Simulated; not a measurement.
# Calculated records

```
! title: Ga2FeO4 (Imma) as a reference phase
! method: plane-wave PAW DFT, r2SCAN; relaxation of a reference phase for chemical potentials; PAW set soft_1
! program: unnamed code
! settings: cutoff 500 eV, 7×7×7 k-mesh, smearing width 0.01 eV, PAW set soft 1, starting moments on Fe, summing to 8 μB
! cost: 1 run, 7.1 min in all on 4 threads of Arm Neoverse V1, shared host (the runs of this entry)
! notes: In doubt: warnings of the run leave room for a lower electronic state, so energies may not be the lowest and differences between runs may mislead; on Fe and Co compounds r2SCAN can change the orbital order between nearby geometries, unless the shell is half filled, which bears on forces and vibrations. The run is spin-polarised, with a total moment of 8.09 μB a cell (absolute 8.19). The program’s warnings: other magnetic order.
! formation energy from Ga (alpha-Ga (Cmce)), Fe (bcc) and O (O2 molecule): -1.837 eV/atom
! volume per atom, start and end: 10.42 and 10.41 Å³
! cell vectors at the end, lengths: 5.917, 5.917, 5.917 Å
! total moment per atom: 0.58 μB
CELL_PARAMETERS angstrom
-2.89764 2.99362 4.20169
2.89764 -2.99362 4.20169
2.89764 2.99362 -4.20169
ATOMIC_POSITIONS crystal
Ga 0.88415 0.13415 0.75000
Ga 0.11585 0.86585 0.25000
Ga 0.50000 0.50000 0.00000
Ga 0.00000 0.50000 0.50000
Fe 0.50000 0.00000 0.00000
Fe 0.50000 0.50000 0.50000
O 0.24785 0.73260 0.98475
O 0.24785 0.26311 0.51525
O 0.75215 0.73689 0.48475
O 0.75215 0.26740 0.01525
O 0.73364 0.73580 0.99785
O 0.23795 0.73580 0.50215
O 0.76205 0.26420 0.49785
O 0.26636 0.26420 0.00215
```

[Logs are printed without paths, hosts, clocks, repeated set-up lines and the standing remarks that a program may print on its own settings, such as how far it seeks lower states.]

[Hosts, paths, dates, database ids (printed as entryN), source tags and the programs' standing remarks are cut or masked in the printed files.]
